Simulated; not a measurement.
**The antisite V_O (site 1) in CaV2O6 (C2/m) at charge +4**

How does the lattice of CaV2O6 (C2/m) respond to V_O (site 1) at charge +4, and which states lie at the filling edge? The model is a cell of 108 host atoms with 1 O taken out and 1 V put in.

Calculated with an electronic-structure code; plane-wave PAW DFT, PBEsol and HSE06; relaxation and single points of a defect supercell at fixed charge in a uniform background.

In doubt: warnings of the run leave room for a lower electronic state, so energies may not be the lowest and differences between runs may mislead.

### 1. The starting structure

The cell holds 108 atoms: 12 Ca, 25 V and 71 O. Cell: a = 10.850 Å, b = 11.018 Å, c = 14.332 Å, α = 101.4°, β = 90.0°, γ = 109.2°. It derives from CaV2O6 (space group C2/m). Nearest the centre at fractional (0.457, 0.371, 0.432): V44 at 0.00 Å, V39 at 1.68 Å, Ca100 at 2.34 Å, Ca64 at 2.34 Å, O41 at 2.68 Å, O5 at 2.68 Å, O45 at 2.69 Å, O69 at 2.96 Å. The cell carries charge +4.

Screening for the image-charge correction: ε∞ = principal values (3.38, 3.74, 4.53), ε0 = principal values (7.44, 9.29, 17.15), computed on the host (DFPT, PBEsol).

The cell's shortest repeat is 10.8 Å.

The total moment is held at 1 μB.

### 2. Geometry, PBEsol

Each atom starts 0.03 Å or so off its site in a random direction. Forces are taken at the zone centre alone. The cell holds 4 electrons fewer than the neutral one, with a uniform background that keeps it neutral on the whole. The electron count is odd, so at least one spin is unpaired; this run locks the moment at 1 μB.

A first try with fixed occupations did not converge (129 cycles in all, 6.4 s). This run has a Fermi–Dirac width of 0.01 eV.

qp4_M1.relax_smeared/input.yaml

```yaml
crystal:
  lattice:
    - [0.0, -3.61655484, 0.0]
    - [-5.20269875, 1.80827742, -0.10882952]
    - [1.64344372, 0.0, -6.97519476]
  atoms:
    - { symbol: Ca, position: [0.0, 0.0, 0.0] }
    - { symbol: V, position: [0.754518, 0.509037, 0.325233] }
    - { symbol: V, position: [0.245482, 0.490963, 0.674767] }
    - { symbol: O, position: [0.240474, 0.480947, 0.396347] }
    - { symbol: O, position: [0.759526, 0.519053, 0.603653] }
    - { symbol: O, position: [0.628562, 0.257123, 0.135573] }
    - { symbol: O, position: [0.891622, 0.783244, 0.250972] }
    - { symbol: O, position: [0.371438, 0.742877, 0.864427] }
    - { symbol: O, position: [0.108378, 0.216756, 0.749028] }
  supercell: [3, 2, 2]
  defects: [{ substitution: { at: 43, symbol: V } }]
total_charge: 4
basis:
  ecutwfc: 420
  xc_grid: 2
hamiltonian:
  xc: pbesol
kpoints:
  mp_grid: { grid: [1, 1, 1] }
magnetization:
  spin_polarized: true
  initial_magnetization: 1
  spin_locking: { lock_magnetization: hard }
scf:
  occupations: { method: fermi_dirac, width: 0.01 }
  max_iter: 80
output:
  forces: true
  charged_corrections:
    epsilon: [[3.38, 0.0, 0.03], [0.0, 4.53, 0.0], [0.03, 0.0, 3.74]]
    static_epsilon: [[7.76, 0.0, 0.7], [0.0, 17.15, 0.0], [0.7, 0.0, 8.97]]
    defect_position: [0.45223, 0.356689, 0.438445]
relax:
  f_tol: 0.02
  max_steps: 60
  random_displacement: { amplitude: 0.03, seed: 6414 }
checkpoint:
  write: "../qp4_M1.relax_smeared.run"
  compress: false
  write_wavefunctions: true
  write_every: 100000
```

The run is started by

```bash
> dft run input.yaml --threads 32 --pin off --max-ram 131891MiB --backend cuda --events-out ev --progress --plain --runs-dir out
```

Numbers of over 12 decimals in the logs are rounded to 6 here.

The program printed:

```text
[... repeated set-up lines and file paths are left out, and long positions are rounded to six places ...]
Engine: dft, aarch64-unknown-linux-gnu
Pseudopotentials: kind: paw
Pseudopotential: Ca, paw, valence charge 10, recommended cutoff 420 eV (normal), Ca.paw
Pseudopotential: V, paw, valence charge 13, recommended cutoff 420 eV (normal), V.paw
Pseudopotential: O, paw, valence charge 6, recommended cutoff 420 eV (normal), O.paw
Functional definition: PBEsol
  exchange = pbesol_x
  correlation = pbesol_c
device memory: the entry about to start is reckoned to put 7.3 GiB on a device that reports 182.5 GiB free
GPU FFT provider: cuFFT
GPU libraries: cuBLAS 13.8.1, cuFFT 12.4.0, cuSOLVER 12.3.2
GPU matrix products: emulated (plane waves: as basis.precision tells), large ones in fixed point in workspaces of 1.00 GiB
Crystal: 108 atoms, lattice volume = 1582.692 Å³
Basis set: ecut = 420 eV, 30909 PW (Γ), exchange–correlation on 150×150×192 points (8 copies of the dense FFT grid, shifted against one another)
Bands: 542, of which v1, the nominal top of the filled ones, is band 434 counted from 1 (433 counted from 0)
Symmetry: 1 space group operations
k-points: 1
Non-local potential: Ca, projectors of the file, l = 0: 3, l = 1: 2, l = 2: 2
Non-local potential: V, projectors of the file, l = 0: 3, l = 1: 2, l = 2: 3, l = 3: 1
Non-local potential: O, projectors of the file, l = 0: 2, l = 1: 2, l = 2: 1
PAW form: soft (Blöchl's): semilocal exchange-correlation on the pseudo side does not see the compensation charge
PAW frozen core: Ca, regenerated for the run's functional, and the local potential with it (the file was generated under x = pbe(κ = 0.804, μ = 0.219515), c = pbe(β = 0.066725))
PAW frozen core: V, regenerated for the run's functional, and the local potential with it (the file was generated under x = pbe(κ = 0.804, μ = 0.219515), c = pbe(β = 0.066725))
PAW frozen core: O, regenerated for the run's functional, and the local potential with it (the file was generated under x = pbe(κ = 0.804, μ = 0.219515), c = pbe(β = 0.066725))
PAW one-centre angular grid: Ca, 110 points (default); XC on 64 Gauss nodes
PAW one-centre angular grid: V, 590 points (default); XC on 64 Gauss nodes
PAW one-centre angular grid: O, 110 points (default); XC on 64 Gauss nodes
Initial density: superposition of atomic densities (chi_scale 0.1, normalization cell, long waves kept (reshape's long-wave potential 0.76 eV rms))
Starting moments: Σ|m| = 1 μB on 108 of 108 sites
Initial wavefunctions: pseudopotential atomic-orbital guess
GPU buffer pool allocated for 540000 grid points (all kernels)
GPU transforms: local potential and band sums: pruned to the plane-wave sphere, on 75×75×96
Functional: x = pbesol(κ = 0.804, μ = 0.123457), c = pbesol(β = 0.046)
SCF iter   1: F=—  HF=-133700.119692 eV  |Δ(HF+E_count)|=         —  Δρ=9.50e-2 (↑9.41e-2 ↓9.50e-2)  dr2=1.67e3  dr2_m=3.96e-2  M=1.000 μB ∫|m|=1.039 μB  Hψ=5114
preconditioner: auto → Kerker (q_TF=auto, 2.468 Å⁻¹)  [metal: Δε(μ)=0.020 eV  Ē_g=10.829 eV  σ=0.010 eV  W_gap=0.45  n_scr=396 (ndim 8)  ℏωp=23.4 eV  f_vac=0.067  D(μ)=68.71/eV (n_scr^D=586)]
spin=Collinear: Kerker preconditioning applied to the charge; magnetization (m = ρ↑ − ρ↓) channel mixes plain (no charge-response kernel on spin).
SCF iter   2: F=—  HF=-133619.100702 eV  |Δ(HF+E_count)|=    8.10e1  Δρ=4.35e-2 (↑4.22e-2 ↓4.35e-2)  dr2=1.31e2  dr2_m=8.90e-2  M=1.000 μB ∫|m|=1.123 μB  Hψ=4175
SCF iter   3: F=—  HF=-133599.992018 eV  |Δ(HF+E_count)|=    1.91e1  Δρ=2.38e-2 (↑2.33e-2 ↓2.38e-2)  dr2=5.42e1  dr2_m=4.23e-2  M=1.000 μB ∫|m|=1.140 μB  Hψ=2107
SCF iter   4: F=—  HF=-133595.453110 eV  |Δ(HF+E_count)|=    4.54e0  Δρ=3.72e-2 (↑3.57e-2 ↓3.72e-2)  dr2=1.14e2  dr2_m=2.91e-1  M=1.000 μB ∫|m|=1.277 μB  Hψ=2153
SCF iter   5: F=—  HF=-133587.894334 eV  |Δ(HF+E_count)|=    7.56e0  Δρ=3.53e-2 (↑3.34e-2 ↓3.53e-2)  dr2=1.76e2  dr2_m=1.26e-1  M=1.000 μB ∫|m|=1.387 μB  Hψ=3033
SCF iter   6: F=—  HF=-133587.734305 eV  |Δ(HF+E_count)|=   1.60e-1  Δρ=2.20e-2 (↑1.74e-2 ↓2.20e-2)  dr2=5.23e1  dr2_m=3.32e-1  M=1.000 μB ∫|m|=1.397 μB  Hψ=2357
SCF iter   7: F=—  HF=-133585.448589 eV  |Δ(HF+E_count)|=    2.29e0  Δρ=1.74e-2 (↑1.20e-2 ↓1.74e-2)  dr2=3.12e1  dr2_m=2.14e-1  M=1.000 μB ∫|m|=1.350 μB  Hψ=1801
SCF iter   8: F=—  HF=-133584.742730 eV  |Δ(HF+E_count)|=   7.06e-1  Δρ=1.37e-2 (↑1.09e-2 ↓1.37e-2)  dr2=1.62e1  dr2_m=1.72e-1  M=1.000 μB ∫|m|=1.337 μB  Hψ=1104
SCF iter   9: F=—  HF=-133584.206064 eV  |Δ(HF+E_count)|=   5.37e-1  Δρ=7.58e-3 (↑5.81e-3 ↓7.58e-3)  dr2=4.33e0  dr2_m=4.57e-2  M=1.000 μB ∫|m|=1.254 μB  Hψ=1259
SCF iter  10: F=—  HF=-133584.105192 eV  |Δ(HF+E_count)|=   1.01e-1  Δρ=9.08e-3 (↑5.34e-3 ↓9.08e-3)  dr2=9.64e0  dr2_m=7.79e-2  M=1.000 μB ∫|m|=1.347 μB  Hψ=1335
SCF iter  11: F=—  HF=-133584.056789 eV  |Δ(HF+E_count)|=   4.84e-2  Δρ=5.30e-3 (↑5.30e-3 ↓4.82e-3)  dr2=2.02e0  dr2_m=9.42e-2  M=1.000 μB ∫|m|=1.370 μB  Hψ=1259
SCF iter  12: F=—  HF=-133584.111022 eV  |Δ(HF+E_count)|=   5.42e-2  Δρ=4.44e-3 (↑4.11e-3 ↓4.44e-3)  dr2=9.94e-1  dr2_m=8.83e-2  M=1.000 μB ∫|m|=1.484 μB  Hψ=1140
SCF iter  13: F=—  HF=-133584.181028 eV  |Δ(HF+E_count)|=   7.00e-2  Δρ=5.66e-3 (↑5.66e-3 ↓3.14e-3)  dr2=1.35e0  dr2_m=1.33e-1  M=1.000 μB ∫|m|=1.822 μB  Hψ=1343
SCF iter  14: F=—  HF=-133584.273712 eV  |Δ(HF+E_count)|=   9.27e-2  Δρ=4.84e-3 (↑4.04e-3 ↓4.84e-3)  dr2=2.01e0  dr2_m=4.70e-2  M=1.000 μB ∫|m|=1.839 μB  Hψ=1163
SCF iter  15: F=—  HF=-133584.280531 eV  |Δ(HF+E_count)|=   6.82e-3  Δρ=6.02e-3 (↑2.69e-3 ↓6.02e-3)  dr2=2.00e0  dr2_m=1.16e-1  M=1.000 μB ∫|m|=2.542 μB  Hψ=1257
SCF iter  16: F=—  HF=-133584.278994 eV  |Δ(HF+E_count)|=   1.54e-3  Δρ=4.86e-3 (↑4.86e-3 ↓3.35e-3)  dr2=4.90e-1  dr2_m=1.66e-1  M=1.000 μB ∫|m|=2.959 μB  Hψ=886
SCF iter  17: F=—  HF=-133584.310930 eV  |Δ(HF+E_count)|=   3.19e-2  Δρ=5.37e-3 (↑4.21e-3 ↓5.37e-3)  dr2=3.55e-1  dr2_m=2.45e-1  M=1.000 μB ∫|m|=3.942 μB  Hψ=1301
SCF iter  18: F=—  HF=-133584.432655 eV  |Δ(HF+E_count)|=   1.22e-1  Δρ=7.79e-3 (↑7.79e-3 ↓5.48e-3)  dr2=9.61e-1  dr2_m=4.51e-1  M=1.000 μB ∫|m|=4.987 μB  Hψ=1514
SCF iter  19: F=-133583.290419 eV  HF=-133584.556322 eV  |Δ(HF+E_count)|=   1.24e-1  Δρ=6.79e-3 (↑6.79e-3 ↓2.30e-3)  dr2=1.44e0  dr2_m=1.63e-1  M=1.000 μB ∫|m|=5.110 μB  Hψ=1769
SCF iter  20: F=-133584.295088 eV  HF=-133584.573713 eV  |Δ(HF+E_count)|=   1.74e-2  Δρ=3.13e-3 (↑3.13e-3 ↓1.49e-3)  dr2=3.41e-1  dr2_m=2.77e-2  M=1.000 μB ∫|m|=5.631 μB  Hψ=1958
[...]
relax step  27: F+E_penalty+E_count = -133601.42500629 eV  Δ(F+E_penalty+E_count) = -1.890e-2 eV  max|allowed force component| = 1.431e-1 eV/Å  Δτ_max = 0.0638 Å  (13 SCF iters, dr2 threshold 3.45e-6 eV, accepted)
relax step  28: F+E_penalty+E_count = -133601.25161114 eV  Δ(F+E_penalty+E_count) = +1.734e-1 eV  max|allowed force component| = 7.355e-1 eV/Å  Δτ_max = 0.2000 Å  (16 SCF iters, dr2 threshold 2.15e-6 eV, rejected (line search))
relax step  29: F+E_penalty+E_count = -133601.44437096 eV  Δ(F+E_penalty+E_count) = -1.936e-2 eV  max|allowed force component| = 7.015e-2 eV/Å  Δτ_max = 0.0653 Å  (19 SCF iters, accepted)
relax step  30: F+E_penalty+E_count = -133601.44693413 eV  Δ(F+E_penalty+E_count) = -2.563e-3 eV  max|allowed force component| = 5.886e-2 eV/Å  Δτ_max = 0.0187 Å  (11 SCF iters, dr2 threshold 1.18e-6 eV, accepted)
relax step  31: F+E_penalty+E_count = -133601.44790762 eV  Δ(F+E_penalty+E_count) = -9.735e-4 eV  max|allowed force component| = 8.546e-2 eV/Å  Δτ_max = 0.0347 Å  (12 SCF iters, dr2 threshold 8.32e-7 eV, accepted)
relax step  32: F+E_penalty+E_count = -133601.45015094 eV  Δ(F+E_penalty+E_count) = -2.243e-3 eV  max|allowed force component| = 3.702e-2 eV/Å  Δτ_max = 0.0101 Å  (8 SCF iters, dr2 threshold 5.14e-6 eV, accepted)
relax step  33: F+E_penalty+E_count = -133601.45009303 eV  Δ(F+E_penalty+E_count) = +5.791e-5 eV  max|allowed force component| = 3.521e-2 eV/Å  Δτ_max = 0.0201 Å  (13 SCF iters, rejected (line search))
relax step  34: F+E_penalty+E_count = -133601.45015146 eV  Δ(F+E_penalty+E_count) = -5.196e-7 eV  max|allowed force component| = 3.742e-2 eV/Å  Δτ_max = 0.0000 Å  (13 SCF iters, accepted)
relax step  35: F+E_penalty+E_count = -133601.45011325 eV  Δ(F+E_penalty+E_count) = +3.821e-5 eV  max|allowed force component| = 3.372e-2 eV/Å  Δτ_max = 0.0195 Å  (13 SCF iters, rejected (line search))
SCF iter   1: F=—  HF=-133601.444385 eV  |Δ(HF+E_count)|=         —  Δρ=6.67e-4 (↑6.62e-4 ↓6.67e-4)  dr2=1.50e-2  dr2_m=1.13e-4  M=1.000 μB ∫|m|=2.514 μB  Hψ=2939
SCF iter   2: F=—  HF=-133601.442633 eV  |Δ(HF+E_count)|=   1.75e-3  Δρ=4.29e-4 (↑4.29e-4 ↓4.28e-4)  dr2=5.34e-3  dr2_m=6.79e-5  M=1.000 μB ∫|m|=2.513 μB  Hψ=1248
SCF iter   3: F=—  HF=-133601.449423 eV  |Δ(HF+E_count)|=   6.79e-3  Δρ=3.00e-4 (↑3.00e-4 ↓2.58e-4)  dr2=3.82e-3  dr2_m=6.03e-5  M=1.000 μB ∫|m|=2.517 μB  Hψ=1526
SCF iter   4: F=—  HF=-133601.455819 eV  |Δ(HF+E_count)|=   6.40e-3  Δρ=2.59e-4 (↑2.59e-4 ↓1.33e-4)  dr2=2.95e-3  dr2_m=9.45e-5  M=1.000 μB ∫|m|=2.512 μB  Hψ=1709
SCF iter   5: F=—  HF=-133601.441773 eV  |Δ(HF+E_count)|=   1.40e-2  Δρ=5.36e-5 (↑5.36e-5 ↓5.35e-5)  dr2=1.75e-4  dr2_m=1.57e-6  M=1.000 μB ∫|m|=2.516 μB  Hψ=1619
SCF iter   6: F=—  HF=-133601.441753 eV  |Δ(HF+E_count)|=   1.98e-5  Δρ=2.94e-5 (↑2.94e-5 ↓2.76e-5)  dr2=4.78e-5  dr2_m=3.42e-7  M=1.000 μB ∫|m|=2.515 μB  Hψ=1307
SCF iter   7: F=—  HF=-133601.450760 eV  |Δ(HF+E_count)|=   9.01e-3  Δρ=3.08e-5 (↑2.45e-5 ↓3.08e-5)  dr2=6.46e-5  dr2_m=1.05e-6  M=1.000 μB ∫|m|=2.517 μB  Hψ=1936
SCF iter   8: F=—  HF=-133601.450758 eV  |Δ(HF+E_count)|=   2.10e-6  Δρ=8.48e-6 (↑8.48e-6 ↓8.30e-6)  dr2=4.23e-6  dr2_m=5.81e-8  M=1.000 μB ∫|m|=2.516 μB  Hψ=1614
SCF iter   9: F=—  HF=-133601.450761 eV  |Δ(HF+E_count)|=   3.30e-6  Δρ=8.62e-6 (↑8.62e-6 ↓8.23e-6)  dr2=5.85e-6  dr2_m=8.22e-8  M=1.000 μB ∫|m|=2.516 μB  Hψ=1742
SCF iter  10: F=—  HF=-133601.450761 eV  |Δ(HF+E_count)|=   1.72e-7  Δρ=7.10e-6 (↑7.10e-6 ↓5.68e-6)  dr2=3.58e-6  dr2_m=3.16e-8  M=1.000 μB ∫|m|=2.516 μB  Hψ=1742
SCF iter  11: F=—  HF=-133601.450761 eV  |Δ(HF+E_count)|=   2.93e-7  Δρ=3.48e-6 (↑3.48e-6 ↓3.00e-6)  dr2=8.35e-7  dr2_m=5.48e-9  M=1.000 μB ∫|m|=2.516 μB  Hψ=1298
SCF iter  12: F=—  HF=-133601.450762 eV  |Δ(HF+E_count)|=   1.50e-7  Δρ=1.24e-6 (↑1.24e-6 ↓9.42e-7)  dr2=1.18e-7  dr2_m=1.23e-9  M=1.000 μB ∫|m|=2.516 μB  Hψ=1686
SCF iter  13: F=-133601.450762 eV  HF=-133601.450762 eV  |Δ(HF+E_count)|=   9.13e-8  Δρ=8.79e-7 (↑8.75e-7 ↓8.79e-7)  dr2=6.37e-8  dr2_m=3.05e-10  M=1.000 μB ∫|m|=2.516 μB  Hψ=2775
SCF 36 converged in 13 iterations: F = -133601.450762 eV  dr2 = 6.37e-8
relax step  36: F+E_penalty+E_count = -133601.45076160 eV  Δ(F+E_penalty+E_count) = -6.101e-4 eV  max|allowed force component| = 1.594e-2 eV/Å  Δτ_max = 0.0095 Å  (13 SCF iters, accepted)
NSCF: frozen V_eff on 1 k-points
the band table was solved once a step of the walk had ended and its energy, with any forces and stress, was formed, with the checks that follow a solve (4472 applications of the Hamiltonian). They found nothing against the state; [...]
SCF converged after 13 iterations
Stability checked in part: among states of this total moment the steps that led to this state did not find it unstable. No probe was made; neither looks for a lower state of another moment (fixed_total_moment; see scf.lower_state_search)
Magnetization: 1.0000 μB (434.0000 up, 433.0000 down)
Absolute magnetization: 2.5268 μB (∫|ρ↑−ρ↓|, with the PAW one-centre terms)
Spin contamination: 0.5378 ħ² per cell (⟨S²⟩ above its minimum at these occupations)
Per-site moments (μB) at R_I (Å): [(1.3145876911775943e-5, 0.949453), (-0.00441149, 0.664756), (-0.00191328, 0.669659), [... 6 left out ...]
Free energy (F): -133601.450762 eV
Harris-Foulkes:  -133601.450762 eV  (|F-HF|=1.65e-8)
Internal energy: -133601.450762 eV  (E = F + TS)
E sigma→0 (E₀):  -133601.450762 eV
Fermi energy:    5.517402 (↑ 5.453661, ↓ 5.548073) eV
--- Per-component energies (eV) ---
  E_band       = -10989.638418
  E_kinetic    = 24063.919438
  E_local      = -89753.033506  (includes V_loc(G=0)·N_el)
  E_nonlocal   = 2957.565089
  E_hartree    = 36285.718869
  E_xc         = -9984.004529
  E_vxc        = -12726.204744  (∫ρ·V_xc dr)
  E_paw        = -47925.218528  (= ΣΔE_a)
  E_vpaw       = -8103.487273  (= ΣTr[D̂ρ^β])
  E_aug_tail   = 0.178390  (compensation charges beyond the density's cutoff)
  E_ewald      = -49254.248936
  E_core_change = 7.672951  (= ΣΔE_core)
  E_smearing   = -0.000000  (= −TS)
  E_closure    = -0.000000  (closes the sum)
  E_deformation_potential = 54.342458  (in the stress; not in F)
  Σ components = -133601.450762   (vs F -133601.450762, Δ=0.00e0)
--- Forces (eV/Å), atoms counted from 1 ---
  atom   1  Ca    -0.00228142    -0.00333060    -0.00202765
  atom   2  V      0.00415806    -0.00277328     0.00901518
  [... 2 atoms left out ...]
  atom   5  O      0.00256775    -0.00636652    -0.00288490
  [... 1 atom left out ...]
  [... 102 more lines of this table ...]
  max |Σ_I F_I| component: 1.03e-4 eV/Å
--- Charged-cell corrections in eV (Makov–Payne, q = +4.000 e, ε = [[7.760, 0.000, 0.700], [0.000, 17.150, 0.000], [0.700, 0.000, 8.970]]) ---
  F (periodic)     = -133601.450762  (uncorrected; the corrections below are reported, never added to it)
  E_corr1          = +2.406126  (monopole, q²α_M/2ε̄L, of the cell on which ε is isotropic)
  F Makov-Payne    = -133599.044636  (F + E_corr1; no measured alignment; for a localised charge, not one spread in a band: unchecked)
  no potential alignment in this run, which stands beside a crystal: run the host's input off dft write-host-input, and read the two finished runs by dft place-levels (neither reads a slab, a wire or a sheet, whose cell leaves a vacuum)
--- Band table (eV) ---
  k-point 0 ↑: bands = ["-60.5175", "-60.4992", "-60.1050", "-59.9774", "-59.8951", "-59.8942", "-59.8195", "-59.8176", "-59.7953", [... rest cut ...]
  k-point 0 ↓: bands = ["-60.4252", "-60.1987", "-60.0473", "-59.9605", "-59.8978", "-59.8960", "-59.8193", "-59.8121", "-59.7943", [... rest cut ...]
--- Relaxed structure (36 steps of the walk, 30 accepted, 0 SCFs on fresh bases) ---
  F+E_penalty+E_count = -133601.45076160 eV   max|allowed force component| = 1.594e-2 eV/Å
  atoms:
    - { symbol: Ca, position: [-0.004776, -0.007771, -0.005591] }
    - { symbol: V, position: [0.250306, 0.250886, 0.162163] }
    [... 2 atoms left out ...]
    - { symbol: O, position: [0.278833, 0.291262, 0.312247] }
    [... 1 atom left out ...]
  [... 102 more lines of this table ...]
```

The job ended after 53 s (1 × NVIDIA GB200 with 32 threads of Arm Neoverse V2, shared host; peak memory 2.3 GiB; 3.9 min of CPU time).

Relaxation path (22 of 36):

| step | energy less that of the first step (eV) | largest force component (eV/Å) |
| --- | --- | --- |
| 1 | 0.0000 | 11.1167 |
| 3 | -6.1191 | 6.8616 |
| 4 | -8.0221 | 1.6495 |
| 6 | -10.4082 | 1.5488 |
| 8 | -12.8257 | 2.3418 |
| 9 | -14.0574 | 1.5282 |
| 11 | -15.7431 | 0.8928 |
| 13 | -16.2629 | 0.3675 |
| 14 | -16.2294 | 0.4430 |
| 16 | -16.3219 | 0.2967 |
| 18 | -16.3427 | 0.0582 |
| 19 | -16.3447 | 0.0426 |
| 21 | -16.3493 | 0.0501 |
| 23 | -16.6820 | 0.6995 |
| 24 | -16.5492 | 1.6322 |
| 26 | -16.8430 | 0.1811 |
| 28 | -16.6885 | 0.7355 |
| 29 | -16.8813 | 0.0701 |
| 31 | -16.8848 | 0.0855 |
| 33 | -16.8870 | 0.0352 |
| 34 | -16.8871 | 0.0374 |
| 36 | -16.8877 | 0.0159 |

Relaxation steps 14, 16, 24, 28, 33, 35 were tried and not accepted.

The atoms that moved most (Å, from the sites as typed, ahead of the random displacement, the mean shift of all atoms taken out):

| atom | dx | dy | dz | length |
| --- | --- | --- | --- | --- |
| V44 | 1.565 | 0.222 | -1.393 | 2.107 |
| O52 | 0.441 | 0.478 | 0.861 | 1.079 |
| Ca46 | 0.825 | 0.020 | -0.151 | 0.839 |
| O33 | -0.711 | 0.115 | 0.143 | 0.735 |
| O34 | -0.218 | -0.025 | -0.653 | 0.689 |
| O16 | 0.129 | -0.264 | 0.559 | 0.631 |
| O45 | -0.262 | 0.056 | -0.568 | 0.628 |
| O51 | 0.475 | 0.062 | -0.313 | 0.572 |

The largest force component ends at 0.0159 eV/Å, within the tolerance of 0.02 eV/Å. The energy fell by 16.89 eV, counted from the randomly displaced start.

Neighbours of V44 at the end:

| atom | distance (Å) |
| --- | --- |
| O52 | 1.759 |
| O16 | 1.826 |
| O45 | 1.842 |
| O15 | 1.981 |
| O49 | 2.396 |
| V11 | 2.450 |
| V47 | 2.755 |
| O51 | 2.827 |

[end of part 1 of 2]

[Logs are printed without paths, hosts, clocks, repeated set-up lines and the standing remarks that a program may print on its own settings, such as how far it seeks lower states.]

[Hosts, paths, dates, database ids (printed as entryN), source tags and the programs' standing remarks are cut or masked in the printed files.]

[A defect's name tells the site on which it was built; relaxed atoms can leave that site.]

[For some hosts the program warned that the k-mesh of the response run may be too coarse for force constants and the static dielectric constant; such warnings are not shown here.]
